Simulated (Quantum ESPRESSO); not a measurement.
# Be2C: band edges against volume

How do the gap and the masses of Be2C follow its volume? The cell was relaxed beforehand at this level; its volume lies 0.1 % over that of the starting entry.

Program: Quantum ESPRESSO 7.5. Level of theory: DFT PBE, scalar-relativistic, plane waves, GBRV ultrasoft pseudopotentials. Results are calculated unless marked as measured.

The database entry behind the starting cell differs from later determinations by our own check (0.1 to 0.3 % short, probably kX units), so it need not match the best structure at ambient conditions.

### Step 1. Set-up

Symmetry: Fm-3m, No. 225, cubic system. The conventional cell has a = 4.331 Å, b = 4.331 Å, c = 4.331 Å, α = 90.00°, β = 90.00°, γ = 90.00°. Nearest to Be lie 4 C at 1.88 Å. Nearest to C lie 8 Be at 1.88 Å. Farther neighbours are not listed.

### Step 2. Ground state

The ground state of the cell from which the strained cells are made.

Input file scf.in:

```
&control
   calculation = 'scf'
   prefix = 'x'
   outdir = './tmp'
   pseudo_dir = './pseudo'
   tprnfor = .true.
   tstress = .true.
/
&system
   ibrav = 0
   nat = 3
   ntyp = 2
   ecutwfc = 45.0
   ecutrho = 270.0
   occupations = 'fixed'
   nbnd = 8
/
&electrons
   conv_thr = 1.0d-12
   mixing_beta = 0.7
   electron_maxstep = 100
/
ATOMIC_SPECIES
 Be      9.0122  Be.upf
 C      12.0110  C.upf
CELL_PARAMETERS angstrom
     0.000000000    2.165607280    2.165607280
     2.165607280    0.000000000    2.165607280
     2.165607280    2.165607280    0.000000000
ATOMIC_POSITIONS crystal
 Be     0.250000000   0.250000000   0.250000000
 Be     0.750000000   0.750000000   0.750000000
 C      0.000000000   0.000000000   0.000000000
K_POINTS automatic
 8 8 8 0 0 0
```

Started as:

```sh
> OMP_NUM_THREADS=1 mpirun -n 4 pw.x -nk 4 -in scf.in > scf.out
```

What it wrote:

```text
Program PWSCF v.7.5

     This program is part of the open-source Quantum ESPRESSO suite
     for quantum simulation of materials; please cite
         "P. Giannozzi et al., J. Phys.:Condens. Matter 21 395502 (2009);
         "P. Giannozzi et al., J. Phys.:Condens. Matter 29 465901 (2017);
         "P. Giannozzi et al., J. Chem. Phys. 152 154105 (2020);
     in publications or presentations arising from this work. More details at

     Message from routine setup:
[...]
Total force =     0.000000     Total SCF correction =     0.000000

     Computing stress (Cartesian axis) and pressure

          total   stress  (Ry/bohr**3)                   (kbar)     P=        0.00
   0.00000000  -0.00000000   0.00000000            0.00       -0.00        0.00
   0.00000000   0.00000000   0.00000000            0.00        0.00        0.00
  -0.00000000   0.00000000   0.00000000           -0.00        0.00        0.00

     Writing all to output data dir ./tmp/x.save/ :
     XML data file, charge density, pseudopotentials, collected wavefunctions

   JOB DONE.
[key lines of the parts left out:]
!    total energy              =     -68.03484904 Ry
convergence has been achieved in  14 iterations
```

Wall time 2.2 s (4 MPI ranks of Arm Neoverse V1, shared host); peak memory 0.08 GiB.

Numbers from this step:

| Item | Value |
| --- | --- |
| free energy | -925.6613 eV |
| energy per atom | -308.5538 eV |
| volume per atom | 6.771 Å³ |
| pressure | 0 GPa |
| gap on the ground-state mesh | 1.173 eV |

At this level the gap is 1.17 eV on the k-mesh of the self-consistent run, which can miss the band edges.

### Step 3. Cell, V/V0 = 1

The unstrained member of the series.

Changes to scf.in since step 2:

```diff
@@ -14,7 +14,8 @@
    ecutrho = 270.0
-   occupations = 'fixed'
-   nbnd = 8
+   occupations = 'smearing'
+   smearing = 'gaussian'
+   degauss = 0.001
 /
 &electrons
-   conv_thr = 1.0d-12
+   conv_thr = 1.0d-10
    mixing_beta = 0.7
```

What it wrote:

```text
[banner, memory and clock lines left out]
Program PWSCF v.7.5

     Message from routine setup:
     using ibrav=0 with symmetry is DISCOURAGED, use correct ibrav instead

     G-vector sticks info

     bravais-lattice index     =            0
     lattice parameter (alat)  =       5.7875  a.u.
     unit-cell volume          =     137.0774 (a.u.)^3
     number of atoms/cell      =            3
     number of atomic types    =            2
[...]
Total force =     0.000000     Total SCF correction =     0.000000

     Computing stress (Cartesian axis) and pressure

          total   stress  (Ry/bohr**3)                   (kbar)     P=       -0.00
  -0.00000001  -0.00000000  -0.00000000           -0.00       -0.00       -0.00
  -0.00000000  -0.00000001  -0.00000000           -0.00       -0.00       -0.00
  -0.00000000  -0.00000000  -0.00000001           -0.00       -0.00       -0.00

     XML data file, charge density, pseudopotentials, collected wavefunctions
[key lines of the parts left out:]
!    total energy              =     -68.03484904 Ry
the Fermi energy is    11.0751 ev
convergence has been achieved in  10 iterations
```

The job ended after 2 s (4 MPI ranks; peak memory 0.08 GiB; 7.7 s of CPU time).

The pressure is 0.00 GPa.

The run ends at a pressure of 0.00 GPa.

### Step 4. Band edges, V/V0 = 1

Central differences along 13 directions give the curvature at each extremum. Two step lengths are used, which the caption names.

Input file bands.in:

```
&control
  verbosity = 'high'
   calculation = 'bands'
   prefix = 'x'
   outdir = './tmp'
   pseudo_dir = './pseudo'
/
&system
  nbnd = 15
   ibrav = 0
   nat = 3
   ntyp = 2
   ecutwfc = 45.0
   ecutrho = 270.0
   occupations = 'smearing'
   smearing = 'gaussian'
   degauss = 0.001
/
&electrons
  diago_full_acc = .true.
  diago_thr_init = 1.0d-9
   conv_thr = 1.0d-10
   mixing_beta = 0.7
   electron_maxstep = 100
/
ATOMIC_SPECIES
 Be      9.0122  Be.upf
 C      12.0110  C.upf
CELL_PARAMETERS angstrom
     0.000000000    2.165607280    2.165607280
     2.165607280    0.000000000    2.165607280
     2.165607280    2.165607280    0.000000000
ATOMIC_POSITIONS crystal
 Be     0.250000000   0.250000000   0.250000000
 Be     0.750000000   0.750000000   0.750000000
 C      0.000000000   0.000000000   0.000000000
K_POINTS crystal
 106
   0.000000000 -0.500000000 -0.500000000 1
   0.000000000 -0.486213316 -0.486213316 1
   0.013786684 -0.500000000 -0.486213316 1
   0.013786684 -0.486213316 -0.500000000 1
   0.009748658 -0.490251342 -0.480502684 1
  -0.009748658 -0.490251342 -0.500000000 1
   0.009748658 -0.480502684 -0.490251342 1
  -0.009748658 -0.500000000 -0.490251342 1
      [... 98 more points cut here ...]
```

Started as:

```sh
> OMP_NUM_THREADS=1 mpirun -n 4 pw.x -nk 4 -in bands.in > bands.out
```

What it wrote:

```text
[banner, memory and clock lines left out]
Program PWSCF v.7.5

     Atomic positions and unit cell read from directory:
     ./tmp/x.save/

     Message from routine setup:
     using ibrav=0 with symmetry is DISCOURAGED, use correct ibrav instead

     G-vector sticks info

     bravais-lattice index     =            0
     lattice parameter (alat)  =       5.7875  a.u.
     unit-cell volume          =     137.0774 (a.u.)^3
     number of atoms/cell      =            3
     number of atomic types    =            2
     number of electrons       =        12.00
[...]
-89.3754 -89.3634  -1.3583   3.2875   5.3112   5.3205  11.2401  15.7987
    23.2632  23.2972  25.3098  26.2095  26.2363  30.1091  30.8377

          k =-0.7071 0.0000 0.0195 (   692 PWs)   bands (ev):

   -89.3754 -89.3634  -1.3583   3.2875   5.3112   5.3205  11.2401  15.7987
    23.2632  23.2972  25.3098  26.2095  26.2363  30.1091  30.8377

     [... levels at further points cut ...]
          k = 0.0084-0.0084-0.0084 (   725 PWs)   bands (ev):

   -89.3881 -89.3518  -4.9629  10.0165  10.0357  10.0357  14.1985  14.1985
    14.2087  16.8085  23.2088  23.2088  23.2383  26.7411  26.7411

     XML data file, pseudopotentials, collected wavefunctions
```

Elapsed: 2.5 s, on 4 MPI ranks; peak memory 0.08 GiB.

Principal masses from central differences at 0.008 and 0.03 1/Å; none where several bands meet, where no mass tensor could be fitted or where the gap at the point is too small for a parabola; 0.04 and 0.08 1/Å away from Γ, extrapolated to zero step, since the plane-wave count jumps with k. Band extrema:

```tsv
band	point	k1	k2	k3	valleys in the zone	degeneracy	E - E_VBM (eV)	direct gap there (eV)	m1 (m_e)	m2 (m_e)	m3 (m_e)	DOS mass of one valley (m_e)	conductivity mass (m_e)	non-parabolicity (1/eV)
conduction	X	0	-0.5	-0.5	3	1	1.173	5.888	0.233	0.233	0.693	0.335	0.299	-
valence	Γ	0	0	0	1	3	0	4.151	-	-	-	-	-	-
```

The gap is 1.173 eV.

### Step 5. Cell, V/V0 = 0.98

The volume is imposed; shape and ions relax where symmetry leaves them free.

The cell differs from the one that the last finished run ended in (a 3.063 → 3.042 Å, b 3.063 → 3.042 Å, c 3.063 → 3.042 Å).

Changes to scf.in since step 3:

```diff
@@ -27,5 +27,5 @@
 CELL_PARAMETERS angstrom
-     0.000000000    2.165607280    2.165607280
-     2.165607280    0.000000000    2.165607280
-     2.165607280    2.165607280    0.000000000
+     0.000000000    2.151072565    2.151072565
+     2.151072565    0.000000000    2.151072565
+     2.151072565    2.151072565    0.000000000
 ATOMIC_POSITIONS crystal
```

Started as:

```sh
> OMP_NUM_THREADS=1 mpirun -n 4 pw.x -nk 4 -in scf.in > scf.out
```

What it wrote:

```text
[banner, memory and clock lines left out]
Program PWSCF v.7.5

     Message from routine setup:
     using ibrav=0 with symmetry is DISCOURAGED, use correct ibrav instead

     G-vector sticks info

     bravais-lattice index     =            0
     lattice parameter (alat)  =       5.7487  a.u.
     unit-cell volume          =     134.3358 (a.u.)^3
     number of atoms/cell      =            3
     number of atomic types    =            2
[...]
Total force =     0.000000     Total SCF correction =     0.000000

     Computing stress (Cartesian axis) and pressure

          total   stress  (Ry/bohr**3)                   (kbar)     P=       42.27
   0.00028737   0.00000000  -0.00000000           42.27        0.00       -0.00
   0.00000000   0.00028737  -0.00000000            0.00       42.27       -0.00
  -0.00000000  -0.00000000   0.00028737           -0.00       -0.00       42.27

     XML data file, charge density, pseudopotentials, collected wavefunctions
[key lines of the parts left out:]
!    total energy              =     -68.03442810 Ry
the Fermi energy is    10.9173 ev
convergence has been achieved in  10 iterations
```

The job ended after 2 s (4 MPI ranks; peak memory 0.16 GiB).

The pressure is 4.23 GPa.

The run ends at a pressure of 4.23 GPa.

### Step 6. Band edges, V/V0 = 0.98

Input file bands.in:

```
&control
  verbosity = 'high'
   calculation = 'bands'
   prefix = 'x'
   outdir = './tmp'
   pseudo_dir = './pseudo'
/
&system
  nbnd = 15
   ibrav = 0
   nat = 3
   ntyp = 2
   ecutwfc = 45.0
   ecutrho = 270.0
   occupations = 'smearing'
   smearing = 'gaussian'
   degauss = 0.001
/
&electrons
  diago_full_acc = .true.
  diago_thr_init = 1.0d-9
   conv_thr = 1.0d-10
   mixing_beta = 0.7
   electron_maxstep = 100
/
ATOMIC_SPECIES
 Be      9.0122  Be.upf
 C      12.0110  C.upf
CELL_PARAMETERS angstrom
     0.000000000    2.151072565    2.151072565
     2.151072565    0.000000000    2.151072565
     2.151072565    2.151072565    0.000000000
ATOMIC_POSITIONS crystal
 Be     0.250000000   0.250000000   0.250000000
 Be     0.750000000   0.750000000   0.750000000
 C      0.000000000   0.000000000   0.000000000
K_POINTS crystal
 106
   0.000000000  0.500000000  0.500000000 1
   0.000000000  0.513694153  0.513694153 1
   0.013694153  0.500000000  0.513694153 1
   0.013694153  0.513694153  0.500000000 1
   0.009683229  0.509683229  0.519366457 1
  -0.009683229  0.509683229  0.500000000 1
   0.009683229  0.519366457  0.509683229 1
  -0.009683229  0.500000000  0.509683229 1
      [... 98 more points cut here ...]
```

Started as:

```sh
> OMP_NUM_THREADS=1 mpirun -n 4 pw.x -nk 4 -in bands.in > bands.out
```

What it wrote:

```text
[banner, memory and clock lines left out]
Program PWSCF v.7.5

     Atomic positions and unit cell read from directory:
     ./tmp/x.save/

     Message from routine setup:
     using ibrav=0 with symmetry is DISCOURAGED, use correct ibrav instead

     G-vector sticks info

     bravais-lattice index     =            0
     lattice parameter (alat)  =       5.7487  a.u.
     unit-cell volume          =     134.3358 (a.u.)^3
     number of atoms/cell      =            3
     number of atomic types    =            2
     number of electrons       =        12.00
[...]
-89.0816 -89.0685  -1.2106   3.4583   5.4724   5.4819  11.4934  16.1828
    23.7259  23.7600  25.8597  26.6889  26.7143  30.6685  31.4298

          k = 0.7071 0.0000 0.0194 (   692 PWs)   bands (ev):

   -89.0816 -89.0685  -1.2106   3.4583   5.4724   5.4819  11.4934  16.1828
    23.7259  23.7600  25.8597  26.6889  26.7143  30.6685  31.4298

     [... levels at further points cut ...]
          k = 0.0084-0.0084-0.0084 (   700 PWs)   bands (ev):

   -89.0953 -89.0559  -4.8662  10.2610  10.2802  10.2802  14.4825  14.4825
    14.4929  17.2772  23.6125  23.6125  23.6426  27.1497  27.1497

     XML data file, pseudopotentials, collected wavefunctions
```

Run time: 2.5 s. Hardware: 4 MPI ranks; peak memory 0.16 GiB; 9.5 s of CPU time.

Principal masses from central differences at 0.008 and 0.03 1/Å; none where several bands meet, where no mass tensor could be fitted or where the gap at the point is too small for a parabola; 0.04 and 0.08 1/Å away from Γ, extrapolated to zero step, since the plane-wave count jumps with k. Band extrema:

```tsv
band	point	k1	k2	k3	valleys in the zone	degeneracy	E - E_VBM (eV)	direct gap there (eV)	m1 (m_e)	m2 (m_e)	m3 (m_e)	DOS mass of one valley (m_e)	conductivity mass (m_e)	non-parabolicity (1/eV)
conduction	X	0	0.5	0.5	3	1	1.182	5.98	0.232	0.232	0.695	0.335	0.299	-
valence	Γ	0	0	0	1	3	0	4.19	-	-	-	-	-	-
```

The gap is 1.182 eV, +9 meV against the first member of the series.

### Step 7. Cell, V/V0 = 1.02

The cell differs from the one that the last finished run ended in (a 3.042 → 3.083 Å, b 3.042 → 3.083 Å, c 3.042 → 3.083 Å).

Changes to scf.in since step 5:

```diff
@@ -27,5 +27,5 @@
 CELL_PARAMETERS angstrom
-     0.000000000    2.151072565    2.151072565
-     2.151072565    0.000000000    2.151072565
-     2.151072565    2.151072565    0.000000000
+     0.000000000    2.179949468    2.179949468
+     2.179949468    0.000000000    2.179949468
+     2.179949468    2.179949468    0.000000000
 ATOMIC_POSITIONS crystal
```

Started as:

```sh
> OMP_NUM_THREADS=1 mpirun -n 4 pw.x -nk 4 -in scf.in > scf.out
```

What it wrote:

```text
[banner, memory and clock lines left out]
Program PWSCF v.7.5

     Message from routine setup:
     using ibrav=0 with symmetry is DISCOURAGED, use correct ibrav instead

     G-vector sticks info

     bravais-lattice index     =            0
     lattice parameter (alat)  =       5.8259  a.u.
     unit-cell volume          =     139.8189 (a.u.)^3
     number of atoms/cell      =            3
     number of atomic types    =            2
[...]
Total force =     0.000000     Total SCF correction =     0.000000

     Computing stress (Cartesian axis) and pressure

          total   stress  (Ry/bohr**3)                   (kbar)     P=      -38.63
  -0.00026262   0.00000000   0.00000000          -38.63        0.00        0.00
   0.00000000  -0.00026262   0.00000000            0.00      -38.63        0.00
   0.00000000   0.00000000  -0.00026262            0.00        0.00      -38.63

     XML data file, charge density, pseudopotentials, collected wavefunctions
[key lines of the parts left out:]
!    total energy              =     -68.03451427 Ry
the Fermi energy is    10.6456 ev
convergence has been achieved in  10 iterations
```

It took 2 s on 4 MPI ranks; peak memory 0.16 GiB.

The pressure is -3.86 GPa.

The run ends at a pressure of -3.86 GPa.

### Step 8. Band edges, V/V0 = 1.02

Input file bands.in:

```
&control
  verbosity = 'high'
   calculation = 'bands'
   prefix = 'x'
   outdir = './tmp'
   pseudo_dir = './pseudo'
/
&system
  nbnd = 15
   ibrav = 0
   nat = 3
   ntyp = 2
   ecutwfc = 45.0
   ecutrho = 270.0
   occupations = 'smearing'
   smearing = 'gaussian'
   degauss = 0.001
/
&electrons
  diago_full_acc = .true.
  diago_thr_init = 1.0d-9
   conv_thr = 1.0d-10
   mixing_beta = 0.7
   electron_maxstep = 100
/
ATOMIC_SPECIES
 Be      9.0122  Be.upf
 C      12.0110  C.upf
CELL_PARAMETERS angstrom
     0.000000000    2.179949468    2.179949468
     2.179949468    0.000000000    2.179949468
     2.179949468    2.179949468    0.000000000
ATOMIC_POSITIONS crystal
 Be     0.250000000   0.250000000   0.250000000
 Be     0.750000000   0.750000000   0.750000000
 C      0.000000000   0.000000000   0.000000000
K_POINTS crystal
 106
   0.000000000  0.500000000  0.500000000 1
   0.000000000  0.513877989  0.513877989 1
   0.013877989  0.500000000  0.513877989 1
   0.013877989  0.513877989  0.500000000 1
   0.009813220  0.509813220  0.519626441 1
  -0.009813220  0.509813220  0.500000000 1
   0.009813220  0.519626441  0.509813220 1
  -0.009813220  0.500000000  0.509813220 1
      [... 98 more points cut here ...]
```

Started as:

```sh
> OMP_NUM_THREADS=1 mpirun -n 4 pw.x -nk 4 -in bands.in > bands.out
```

What it wrote:

```text
[banner, memory and clock lines left out]
Program PWSCF v.7.5

     Atomic positions and unit cell read from directory:
     ./tmp/x.save/

     Message from routine setup:
     using ibrav=0 with symmetry is DISCOURAGED, use correct ibrav instead

     G-vector sticks info

     bravais-lattice index     =            0
     lattice parameter (alat)  =       5.8259  a.u.
     unit-cell volume          =     139.8189 (a.u.)^3
     number of atoms/cell      =            3
     number of atomic types    =            2
     number of electrons       =        12.00
[...]
-89.6611 -89.6500  -1.5008   3.1234   5.1556   5.1647  10.9955  15.4283
    22.8161  22.8499  24.7788  25.7462  25.7740  29.5685  30.2664

          k = 0.7071 0.0000 0.0196 (   720 PWs)   bands (ev):

   -89.6611 -89.6500  -1.5008   3.1234   5.1556   5.1647  10.9955  15.4283
    22.8161  22.8499  24.7788  25.7462  25.7740  29.5685  30.2664

     [... levels at further points cut ...]
          k = 0.0085-0.0085-0.0085 (   725 PWs)   bands (ev):

   -89.6727 -89.6393  -5.0550   9.7809   9.8002   9.8002  13.9240  13.9240
    13.9341  16.3556  22.8184  22.8184  22.8473  26.3462  26.3462

     XML data file, pseudopotentials, collected wavefunctions
```

Elapsed: 2.6 s, on 4 MPI ranks; peak memory 0.16 GiB.

Principal masses from central differences at 0.008 and 0.03 1/Å; none where several bands meet, where no mass tensor could be fitted or where the gap at the point is too small for a parabola; 0.04 and 0.08 1/Å away from Γ, extrapolated to zero step, since the plane-wave count jumps with k. Band extrema:

```tsv
band	point	k1	k2	k3	valleys in the zone	degeneracy	E - E_VBM (eV)	direct gap there (eV)	m1 (m_e)	m2 (m_e)	m3 (m_e)	DOS mass of one valley (m_e)	conductivity mass (m_e)	non-parabolicity (1/eV)
conduction	X	0	0.5	0.5	3	1	1.164	5.799	0.233	0.233	0.69	0.334	0.299	-
valence	Γ	0	0	0	1	3	0	4.112	-	-	-	-	-	-
```

The gap is 1.164 eV, -9 meV against the first member of the series.

### Step 9. Cell, V/V0 = 0.96

The cell differs from the one that the last finished run ended in (a 3.083 → 3.021 Å, b 3.083 → 3.021 Å, c 3.083 → 3.021 Å).

Changes to scf.in since step 7:

```diff
@@ -27,5 +27,5 @@
 CELL_PARAMETERS angstrom
-     0.000000000    2.179949468    2.179949468
-     2.179949468    0.000000000    2.179949468
-     2.179949468    2.179949468    0.000000000
+     0.000000000    2.136338729    2.136338729
+     2.136338729    0.000000000    2.136338729
+     2.136338729    2.136338729    0.000000000
 ATOMIC_POSITIONS crystal
```

Started as:

```sh
> OMP_NUM_THREADS=1 mpirun -n 4 pw.x -nk 4 -in scf.in > scf.out
```

What it wrote:

```text
[banner, memory and clock lines left out]
Program PWSCF v.7.5

     Message from routine setup:
     using ibrav=0 with symmetry is DISCOURAGED, use correct ibrav instead

     G-vector sticks info

     bravais-lattice index     =            0
     lattice parameter (alat)  =       5.7093  a.u.
     unit-cell volume          =     131.5943 (a.u.)^3
     number of atoms/cell      =            3
     number of atomic types    =            2
[...]
Total force =     0.000000     Total SCF correction =     0.000000

     Computing stress (Cartesian axis) and pressure

          total   stress  (Ry/bohr**3)                   (kbar)     P=       88.60
   0.00060227   0.00000000   0.00000000           88.60        0.00        0.00
   0.00000000   0.00060227   0.00000000            0.00       88.60        0.00
   0.00000000   0.00000000   0.00060227            0.00        0.00       88.60

     XML data file, charge density, pseudopotentials, collected wavefunctions
[key lines of the parts left out:]
!    total energy              =     -68.03318862 Ry
the Fermi energy is    11.0943 ev
convergence has been achieved in  10 iterations
```

Run time: 1.9 s. Hardware: 4 MPI ranks; peak memory 0.16 GiB; 7.5 s of CPU time.

The pressure is 8.86 GPa.

The run ends at a pressure of 8.86 GPa.

(Continued in part 2 of 3.)

[Launcher and loader lines and one remark on files are left out of these logs.]

[Logs are printed without paths, hosts, clocks, repeated set-up lines and the standing remarks that a program may print on its own settings, such as how far it seeks lower states.]

[Hosts, paths, dates, database ids (printed as entryN), source tags and the programs' standing remarks are cut or masked in the printed files.]
